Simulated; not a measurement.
**ZrO2 (P2_1/c): the host for defect calculations**

Aim: the runs on the perfect crystal ZrO2 (P2_1/c) that a defect calculation needs first.

Program: an electronic-structure code. Level of theory: plane-wave PAW DFT, r2SCAN; relaxation of the host's cell and atoms; PAW set soft_1, in the first sound run; inputs show where later runs differ. Results are calculated unless marked as measured.

**1. The structure**

The structure is monoclinic, space group P2_1/c (No. 14). The conventional cell has a = 5.154 Å, b = 5.228 Å, c = 5.330 Å, α = 90.00°, β = 99.44°, γ = 90.00°. Nearest to Zr lie 7 O at 2.06 to 2.26 Å. Nearest to O lie 3 Zr at 2.06 to 2.16 Å. Nearest to O lie 4 Zr at 2.16 to 2.26 Å. Farther neighbours and most contacts between anions are not listed.

**2. Host cell relaxation**

Lattice and positions are set free, within the symmetry that the program keeps.

cell/input.yaml

```yaml
crystal:
  lattice:
    - [5.1539878, 0.0, 0.0]
    - [0.0, 5.2281087, 0.0]
    - [-0.873866, 0.0, 5.2575678]
  atoms:
    - { symbol: Zr, position: [0.72369083, 0.95785343, 0.79040241] }
    - { symbol: Zr, position: [0.72369083, 0.54214657, 0.29040241] }
    - { symbol: Zr, position: [0.27630917, 0.45785343, 0.70959759] }
    - { symbol: Zr, position: [0.27630917, 0.04214657, 0.20959759] }
    - { symbol: O, position: [0.0692086, 0.16628806, 0.84382813] }
    - { symbol: O, position: [0.0692086, 0.33371194, 0.34382813] }
    - { symbol: O, position: [0.55069697, 0.25742044, 0.02139567] }
    - { symbol: O, position: [0.44930303, 0.75742044, 0.47860433] }
    - { symbol: O, position: [0.55069697, 0.24257956, 0.52139567] }
    - { symbol: O, position: [0.44930303, 0.74257956, 0.97860433] }
    - { symbol: O, position: [0.9307914, 0.66628806, 0.65617187] }
    - { symbol: O, position: [0.9307914, 0.83371194, 0.15617187] }
basis:
  ecutwfc: 500
  xc_grid: 2
hamiltonian:
  xc: r2scan
  pseudopotentials: { kind: paw, paw: { folder: soft_1 } }
kpoints:
  mp_grid: { grid: [6, 6, 5] }
scf:
  occupations: { method: fixed }
  max_iter: 100
relax:
  f_tol: 0.005
  max_steps: 60
  cell: {}
output:
  forces: true
  stress: true
checkpoint:
  write: "../cell.run"
  compress: false
  write_wavefunctions: false
  write_every: 100000
```

Command:

```sh
$ dft run input.yaml --threads 32 --pin off --max-ram 56524MiB --backend cuda --events-out ev --progress --plain --runs-dir out --max-vram 78GiB
```

Numbers of over 12 decimals in the logs are rounded to 6 here.

What it wrote:

```text
Engine: dft, aarch64-unknown-linux-gnu
[...]
Pseudopotential: Zr, paw, valence charge 12, recommended cutoff 500 eV (meta_gga), soft_1/Zr.paw
Pseudopotential: O, paw, valence charge 6, recommended cutoff 500 eV (meta_gga), soft_1/O.paw
Functional definition: r2SCAN
[...]
Crystal: 12 atoms, lattice volume = 141.668 Å³
Basis set: ecut = 500 eV, 3631 PW (Γ), exchange–correlation on 80×80×80 points (8 copies of the dense FFT grid, shifted against one another)
Bands: 60, of which v1, the nominal top of the filled ones, is band 48 counted from 1 (47 counted from 0)
[...]
Space group: P21/c (ITA 14), of the structure as read, at distance tolerance 5.2e-5 Å
k-points: 64 of 180
[...]
relax step   1: F+E_penalty+E_count = -21353.03293169 eV  Δ(F+E_penalty+E_count) = +0.000e0 eV  max|allowed force component| = 2.516e-2 eV/Å  Δτ_max = 0.0000 Å  P = -0.207 GPa  Ω = 141.668 Å³  (9 SCF  [...]
[...]
Crystal: 12 atoms, lattice volume = 141.556 Å³
[...]
SCF iter   1: F=—  HF=-21353.033038 eV  |F-HF|=—  |Δ(HF+E_count)|=         —  Δρ=3.10e-4  dr2=7.87e-5  dr2_τ=1.22e-3  ethr=8.34e-8  ⟨swp⟩=2.0  Hψ=12735  notcnv=0  defer=321
automatic band count: iteration 1 solves 56 bands in place of 60: the levels show a gap, and the empty bands left out lie too high to hold charge; the band table lists the bands solved (type scf.n_ext [...]
[...]
SCF 5 converged in 4 iterations: F = -21353.033269 eV  dr2 = 2.18e-11
relax step   5: F+E_penalty+E_count = -21353.03326857 eV  Δ(F+E_penalty+E_count) = +5.061e-5 eV  max|allowed force component| = 4.790e-3 eV/Å  Δτ_max = 0.0000 Å  P = -0.008 GPa  Ω = 141.595 Å³  stress [...]
[...]
SCF converged after 4 iterations
[...]
--- Stress (GPa, compression-positive) ---
        0.002619       0.000000       0.009734
        0.000000      -0.022861       0.000000
        0.009735       0.000000      -0.004262
  P = ⅓ Tr σ = -0.0082 GPa (-0.082 kbar)
--- Band table (eV; the first three rows and the last of 64) ---
[...]
--- Relaxed structure (4 steps of the walk, 4 accepted, 1 SCFs on fresh bases) ---
[...]
```

Wall time 6.8 s (1 × NVIDIA GB200 with 32 threads of Arm Neoverse V2, shared host); peak memory 1.1 GiB.

Little changed from the start: no atom moved by 0.005 Å and no cell edge by 0.1 %.

Numbers from this step:

```yaml
pressure: -0.008168 GPa
```

**3. Dielectric tensors of the host**

The response to a uniform electric field gives the electronic dielectric tensor.

This step: plane-wave PAW DFPT, PBEsol; dielectric tensors, Born charges and zone-centre modes of the host; PAW set soft_1.

eps/input.yaml

```yaml
crystal:
  lattice:
    - [5.1522434742, 0.0, 0.001764101]
    - [0.0, 5.2270185328, 0.0]
    - [-0.8717706928, 0.0, 5.2574176663]
  atoms:
    - { symbol: Zr, position: [0.7238562944, 0.9578882596, 0.7902402178] }
    - { symbol: Zr, position: [0.7238562944, 0.5421117404, 0.2902402178] }
    - { symbol: Zr, position: [0.2761437056, 0.4578882596, 0.7097597822] }
    - { symbol: Zr, position: [0.2761437056, 0.0421117404, 0.2097597822] }
    - { symbol: O, position: [0.0692047823, 0.1663111091, 0.8440248159] }
    - { symbol: O, position: [0.0692047823, 0.3336888909, 0.3440248159] }
    - { symbol: O, position: [0.5503968326, 0.2573720312, 0.022093127] }
    - { symbol: O, position: [0.4496031674, 0.7573720312, 0.477906873] }
    - { symbol: O, position: [0.5503968326, 0.2426279688, 0.522093127] }
    - { symbol: O, position: [0.4496031674, 0.7426279688, 0.977906873] }
    - { symbol: O, position: [0.9307952177, 0.6663111091, 0.6559751841] }
    - { symbol: O, position: [0.9307952177, 0.8336888909, 0.1559751841] }
basis:
  ecutwfc: 420
hamiltonian:
  xc: pbesol
  pseudopotentials: { kind: paw, paw: { folder: soft_1 }, xc_functional: pbe }
kpoints:
  mp_grid: { grid: [5, 5, 5] }
scf:
  occupations: { method: fixed }
  max_iter: 100
phonons:
  method: dfpt
  dielectric: true
  rigid_motions: translations
```

What it wrote:

```text
[...]
Crystal: 12 atoms, lattice volume = 141.595 Å³
Basis set: ecut = 420 eV, 2767 PW (Γ), exchange–correlation on 72×72×72 points (8 copies of the dense FFT grid, shifted against one another)
Bands: 60, of which v1, the nominal top of the filled ones, is band 48 counted from 1 (47 counted from 0)
[...]
k-points: 63 of 125 (irreducible under 1 space group operation, time reversal used)
[...]
SCF iter   1: F=—  HF=-21023.577322 eV  |F-HF|=—  |Δ(HF+E_count)|=         —  Δρ=5.12e-2  dr2=3.31e0  ethr=3.10e-3  ⟨swp⟩=4.4  Hψ=12356  notcnv=0  defer=515
[...]
SCF iter   2: F=—  HF=-21023.318455 eV  |F-HF|=—  |Δ(HF+E_count)|=   2.59e-1  Δρ=3.02e-2  dr2=1.11e0  ethr=3.10e-3  ⟨swp⟩=2.0  Hψ=4488  notcnv=0  defer=615
[...]
SCF iter  11: F=-21023.196602 eV  HF=-21023.196602 eV  |F-HF|=3.27e-11  |Δ(HF+E_count)|=  5.64e-10  Δρ=1.82e-7  dr2=5.16e-11  ethr=1.00e-12  ⟨swp⟩=16.7  Hψ=24045  notcnv=0
SCF 1 converged in 11 iterations: F = -21023.196602 eV  dr2 = 5.16e-11
[...]
SCF 1 converged in 5 iterations: F = -21022.978120 eV  dr2 = 2.94e-8
[...]
SCF converged after 11 iterations
[...]
```

The job ended after 22 s (1 × NVIDIA GB200 with 32 threads; peak memory 3.3 GiB).

Reading the cycles: dr2 is the Hartree energy of the density residual (eV), the measure of convergence; HF is the Harris–Foulkes estimate of the energy, which meets the free energy F at convergence.

Electronic dielectric tensor:

```
5.41 0.00 0.17
0.00 5.46 0.00
0.17 0.00 5.06
```

Static dielectric tensor:

```
24.57  0.00  1.56
 0.00 22.75  0.00
 1.56  0.00 17.91
```

The principal values of the electronic dielectric tensor are 4.99, 5.46 and 5.47. The principal values of the static dielectric tensor are 17.56, 22.75 and 24.92.

**4. Primitive cell on a dense mesh**

A dense mesh gives the host's converged energy, against which the supercell's sampling is tested.

This step: plane-wave PAW DFT, r2SCAN; single point of the host's primitive cell on a dense mesh; PAW set soft_1.

dense/input.yaml, as its differences from eps/input.yaml of step 3:

```diff
@@ -19,14 +19,11 @@
 basis:
-  ecutwfc: 420
+  ecutwfc: 500
+  xc_grid: 2
 hamiltonian:
-  xc: pbesol
-  pseudopotentials: { kind: paw, paw: { folder: soft_1 }, xc_functional: pbe }
+  xc: r2scan
+  pseudopotentials: { kind: paw, paw: { folder: soft_1 } }
 kpoints:
-  mp_grid: { grid: [5, 5, 5] }
+  mp_grid: { grid: [6, 6, 5] }
 scf:
-  occupations: { method: fixed }
-  max_iter: 100
-phonons:
-  method: dfpt
-  dielectric: true
-  rigid_motions: translations
+  occupations: { method: fermi_dirac, width: 0.01 }
+  max_iter: 80
```

What it wrote:

```text
[...]
Crystal: 12 atoms, lattice volume = 141.595 Å³
Basis set: ecut = 500 eV, 3631 PW (Γ), exchange–correlation on 80×80×80 points (8 copies of the dense FFT grid, shifted against one another)
Bands: 60, of which v1, the nominal top of the filled ones, is band 48 counted from 1 (47 counted from 0)
[...]
k-points: 64 of 180
[...]
SCF iter   2: F=—  HF=-21352.701916 eV  |F-HF|=—  |Δ(HF+E_count)|=   1.96e-1  Δρ=3.59e-2  dr2=1.25e0  dr2_τ=1.76e-1  ethr=3.10e-3  ⟨swp⟩=2.0  Hψ=6758  notcnv=0  defer=448
[...]
SCF iter   8: F=—  HF=-21353.033268 eV  |F-HF|=—  |Δ(HF+E_count)|=   5.19e-5  Δρ=1.62e-5  dr2=3.88e-7  dr2_τ=2.41e-8  ethr=6.25e-9  ⟨swp⟩=3.0  Hψ=6925  notcnv=0  defer=128
SCF iter   9: F=-21353.033269 eV  HF=-21353.033269 eV  |F-HF|=8.88e-10  |Δ(HF+E_count)|=   1.51e-7  Δρ=2.46e-6  dr2=8.96e-9  dr2_τ=7.13e-10  ethr=1.47e-10  ⟨swp⟩=3.0  Hψ=8081  notcnv=0
SCF 1 converged in 9 iterations: F = -21353.033269 eV  dr2 = 8.96e-9
[...]
SCF converged after 9 iterations
Free energy (F): -21353.033269 eV
[...]
Fermi energy:    12.105012 eV
[...]
```

Elapsed: 1.7 s, on 1 × NVIDIA GB200 with 32 threads; peak memory 1.1 GiB; 4 s of CPU time.

**5. Self-consistent run**

This step: plane-wave PAW DFT, r2SCAN; single point of the defect-free supercell, a test of its k-points; PAW set soft_1.

System of this step: ZrO2 (P2_1/c). The cell holds 96 atoms: 32 Zr and 64 O. Cell: a = 10.304 Å, b = 10.454 Å, c = 10.658 Å, α = 90.0°, β = 99.4°, γ = 90.0°.

pristine.sampling/input.yaml

```yaml
crystal:
  lattice:
    - [10.3044869485, 0.0, 0.003528202]
    - [0.0, 10.4540370656, 0.0]
    - [-1.7435413857, 0.0, 10.5148353325]
  atoms:
    - { symbol: Zr, position: [0.3619281472, 0.4789441298, 0.3951201089] }
    - { symbol: Zr, position: [0.3619281472, 0.2710558702, 0.1451201089] }
    - { symbol: Zr, position: [0.1380718528, 0.2289441298, 0.3548798911] }
    - { symbol: Zr, position: [0.1380718528, 0.0210558702, 0.1048798911] }
    - { symbol: O, position: [0.0346023912, 0.0831555546, 0.422012408] }
    - { symbol: O, position: [0.0346023912, 0.1668444454, 0.172012408] }
    - { symbol: O, position: [0.2751984163, 0.1286860156, 0.0110465635] }
    - { symbol: O, position: [0.2248015837, 0.3786860156, 0.2389534365] }
    - { symbol: O, position: [0.2751984163, 0.1213139844, 0.2610465635] }
    - { symbol: O, position: [0.2248015837, 0.3713139844, 0.4889534365] }
    - { symbol: O, position: [0.4653976088, 0.3331555546, 0.327987592] }
    - { symbol: O, position: [0.4653976088, 0.4168444454, 0.077987592] }
    - { symbol: Zr, position: [0.3619281472, 0.4789441298, 0.8951201089] }
    - { symbol: Zr, position: [0.3619281472, 0.2710558702, 0.6451201089] }
    - { symbol: Zr, position: [0.1380718528, 0.2289441298, 0.8548798911] }
    - { symbol: Zr, position: [0.1380718528, 0.0210558702, 0.6048798911] }
    - { symbol: O, position: [0.0346023912, 0.0831555546, 0.922012408] }
    - { symbol: O, position: [0.0346023912, 0.1668444454, 0.672012408] }
    - { symbol: O, position: [0.2751984163, 0.1286860156, 0.5110465635] }
    - { symbol: O, position: [0.2248015837, 0.3786860156, 0.7389534365] }
    - { symbol: O, position: [0.2751984163, 0.1213139844, 0.7610465635] }
    - { symbol: O, position: [0.2248015837, 0.3713139844, 0.9889534365] }
    - { symbol: O, position: [0.4653976088, 0.3331555546, 0.827987592] }
    - { symbol: O, position: [0.4653976088, 0.4168444454, 0.577987592] }
    - { symbol: Zr, position: [0.3619281472, 0.9789441298, 0.3951201089] }
    - { symbol: Zr, position: [0.3619281472, 0.7710558702, 0.1451201089] }
    - { symbol: Zr, position: [0.1380718528, 0.7289441298, 0.3548798911] }
    - { symbol: Zr, position: [0.1380718528, 0.5210558702, 0.1048798911] }
    - { symbol: O, position: [0.0346023912, 0.5831555546, 0.422012408] }
    - { symbol: O, position: [0.0346023912, 0.6668444454, 0.172012408] }
[... 60 atom lines left out ...]
    - { symbol: O, position: [0.7751984163, 0.6286860156, 0.5110465635] }
    - { symbol: O, position: [0.7248015837, 0.8786860156, 0.7389534365] }
    - { symbol: O, position: [0.7751984163, 0.6213139844, 0.7610465635] }
    - { symbol: O, position: [0.7248015837, 0.8713139844, 0.9889534365] }
    - { symbol: O, position: [0.9653976088, 0.8331555546, 0.827987592] }
    - { symbol: O, position: [0.9653976088, 0.9168444454, 0.577987592] }
basis:
  ecutwfc: 500
  xc_grid: 2
hamiltonian:
  xc: r2scan
  pseudopotentials: { kind: paw, paw: { folder: soft_1 } }
kpoints:
  mp_grid: { grid: [1, 1, 1], shift: [0.25, 0.25, 0.25] }
scf:
  occupations: { method: fermi_dirac, width: 0.01 }
  max_iter: 80
```

What it wrote:

```text
[...]
Crystal: 96 atoms, lattice volume = 1132.759 Å³
Basis set: ecut = 500 eV, 28759 PW (Γ), exchange–correlation on 160×160×160 points (8 copies of the dense FFT grid, shifted against one another)
Bands: 480, of which v1, the nominal top of the filled ones, is band 384 counted from 1 (383 counted from 0)
[...]
k-points: 1
[...]
SCF iter   2: F=—  HF=-170821.601019 eV  |F-HF|=—  |Δ(HF+E_count)|=    1.54e0  Δρ=3.59e-2  dr2=1.00e1  dr2_τ=1.42e0  ethr=3.10e-3  ⟨swp⟩=2.0  Hψ=809  notcnv=0  defer=92
[...]
SCF iter   8: F=—  HF=-170824.277696 eV  |F-HF|=—  |Δ(HF+E_count)|=   1.41e-3  Δρ=1.54e-5  dr2=2.76e-6  dr2_τ=1.63e-7  ethr=6.57e-9  ⟨swp⟩=3.0  Hψ=829  notcnv=0  defer=55
SCF iter   9: F=-170824.277697 eV  HF=-170824.277697 eV  |F-HF|=6.87e-8  |Δ(HF+E_count)|=   1.15e-6  Δρ=3.90e-6  dr2=1.55e-7  dr2_τ=1.40e-8  ethr=1.30e-10  ⟨swp⟩=3.0  Hψ=1023  notcnv=0
SCF 1 converged in 9 iterations: F = -170824.277697 eV  dr2 = 1.55e-7
[...]
SCF converged after 9 iterations
Free energy (F): -170824.277697 eV
[...]
Fermi energy:    12.112220 eV
[...]
```

Wall time 1.9 s (1 × NVIDIA GB200 with 32 threads); peak memory 1.5 GiB; 4.4 s of CPU time.

Numbers from this step:

* energy over dense mesh: -1.20e-4 eV/atom

**6. Defect free supercell relaxed from its symmetric sites**

This cell, the one that will hold the defects, is built from the relaxed host. Its coarser k-points can move the atoms a little, so it is relaxed from the symmetric sites, as the reference for the test of stability.

This step: plane-wave PAW DFT, r2SCAN; relaxation of the defect-free supercell from its symmetric sites; PAW set soft_1.

pristine.symmetric/input.yaml, as its differences from pristine.sampling/input.yaml of step 5:

```diff
@@ -54 +54,12 @@
   max_iter: 80
+output:
+  forces: true
+relax:
+  f_tol: 0.01
+  max_steps: 60
+  escape_saddle: false
+checkpoint:
+  write: "../pristine.symmetric.run"
+  compress: false
+  write_wavefunctions: false
+  write_every: 100000
```

What it wrote:

```text
[...]
Crystal: 96 atoms, lattice volume = 1132.759 Å³
Basis set: ecut = 500 eV, 28759 PW (Γ), exchange–correlation on 160×160×160 points (8 copies of the dense FFT grid, shifted against one another)
Bands: 480, of which v1, the nominal top of the filled ones, is band 384 counted from 1 (383 counted from 0)
[...]
k-points: 1
[...]
SCF iter   9: F=-170824.277697 eV  HF=-170824.277697 eV  |F-HF|=6.22e-8  |Δ(HF+E_count)|=   1.16e-6  Δρ=3.79e-6  dr2=1.47e-7  dr2_τ=1.30e-8  ethr=3.26e-10  ⟨swp⟩=4.0  Hψ=1258  notcnv=0
SCF 1 converged in 9 iterations: F = -170824.277697 eV  dr2 = 1.47e-7
[...]
relax step   1: F+E_penalty+E_count = -170824.27769692 eV  Δ(F+E_penalty+E_count) = +0.000e0 eV  max|allowed force component| = 7.003e-3 eV/Å  Δτ_max = 0.0000 Å  (9 SCF iters, dr2 threshold 2.50e-6 eV [...]
[...]
SCF iter   1: F=—  HF=-170824.277697 eV  |F-HF|=—  |Δ(HF+E_count)|=         —  Δρ=3.80e-6  dr2=1.48e-7  dr2_τ=1.33e-8  ethr=1.87e-11  ⟨swp⟩=1.0  Hψ=1032  notcnv=0  defer=55
[...]
relax step   2: F+E_penalty+E_count = -170824.27769692 eV  Δ(F+E_penalty+E_count) = -1.019e-9 eV  max|allowed force component| = 7.015e-3 eV/Å  Δτ_max = 0.0000 Å  (2 SCF iters, accepted)
[...]
SCF 3 converged in 2 iterations: F = -170824.277697 eV  dr2 = 9.44e-9
SCF converged after 2 iterations
[...]
```

Elapsed: 3 s, on 1 × NVIDIA GB200 with 32 threads; peak memory 1.5 GiB; 7.2 s of CPU time.

No atom moved by 0.005 Å in the relaxation.

**7. Defect free supercell relaxed from displaced atoms**

This step: plane-wave PAW DFT, r2SCAN; relaxation of the defect-free supercell from random displacements, a test of the host's stability; PAW set soft_1.

pristine.rattled/input.yaml, as its differences from pristine.symmetric/input.yaml of step 6:

```diff
@@ -58,6 +58,6 @@
   f_tol: 0.01
-  max_steps: 60
-  escape_saddle: false
+  max_steps: 120
+  random_displacement: { amplitude: 0.08, seed: 2577 }
 checkpoint:
-  write: "../pristine.symmetric.run"
+  write: "../pristine.rattled.run"
   compress: false
```

What it wrote:

```text
[...]
Crystal: 96 atoms, lattice volume = 1132.759 Å³
Basis set: ecut = 500 eV, 28759 PW (Γ), exchange–correlation on 160×160×160 points (8 copies of the dense FFT grid, shifted against one another)
Bands: 480, of which v1, the nominal top of the filled ones, is band 384 counted from 1 (383 counted from 0)
[...]
k-points: 1
[...]
SCF 1 converged in 9 iterations: F = -170819.354056 eV  dr2 = 1.14e-6
[...]
relax step   1: F+E_penalty+E_count = -170819.35405610 eV  Δ(F+E_penalty+E_count) = +0.000e0 eV  max|allowed force component| = 2.743e0 eV/Å  Δτ_max = 0.0000 Å  (9 SCF iters, dr2 threshold 2.50e-6 eV, [...]
[...]
relax step   5: F+E_penalty+E_count = -170824.27789492 eV  Δ(F+E_penalty+E_count) = -2.963e-8 eV  max|allowed force component| = 6.564e-3 eV/Å  Δτ_max = 0.0000 Å  (2 SCF iters, accepted)
[...]
SCF 6 converged in 2 iterations: F = -170824.277895 eV  dr2 = 2.01e-8
SCF converged after 2 iterations
[...]
```

It took 6.1 s on 1 × NVIDIA GB200 with 32 threads; peak memory 1.5 GiB.

The steps of the relaxation:

| step | energy less that of the first step (eV) | largest force component (eV/Å) |
| --- | --- | --- |
| 1 | 0.0000 | 2.7427 |
| 2 | -3.0201 | 2.3855 |
| 3 | -4.9166 | 0.0872 |
| 4 | -4.9238 | 0.0066 |
| 5 | -4.9238 | 0.0066 |

The relaxation ends 51 meV an atom lower than the displaced start, with a largest force component of 0.0066 eV/Å.

**8. What came out**

```json
{
  "primitive cell vectors, lengths": "5.152, 5.227, 5.329 Å",
  "electronic dielectric constant": "principal values (4.99, 5.46, 5.47)",
  "static dielectric constant": "principal values (17.56, 22.75, 24.92)",
  "gap on the k-mesh of the response run (PBEsol)": "3.62 eV",
  "supercell relaxed in its symmetry less the displaced and relaxed one": "0.000 eV",
  "energy an atom at one point at (¼, ¼, ¼) less that on the dense mesh": "0.000 eV"
}
```

**Reading.** Step 7: The energy fell by 4.924 eV from the randomly displaced start; against the sites as typed, O11 ends farthest off, by 0.01 Å, once the mean shift is taken out. The displaced cell ends within 0.01 eV of the symmetric one relaxed in its symmetry, so no lower structure shows in this supercell. The k-mesh can miss the band edges, so this gap is an upper bound at this level. All at zero temperature.

[Logs are printed without paths, hosts, clocks, repeated set-up lines and the standing remarks that a program may print on its own settings, such as how far it seeks lower states.]

[Hosts, paths, dates, database ids (printed as entryN), source tags and the programs' standing remarks are cut or masked in the printed files.]

[Runs of the host that timed out are not shown.]

[For some hosts the program warned that the k-mesh of the response run may be too coarse for force constants and the static dielectric constant; such warnings are not always shown.]
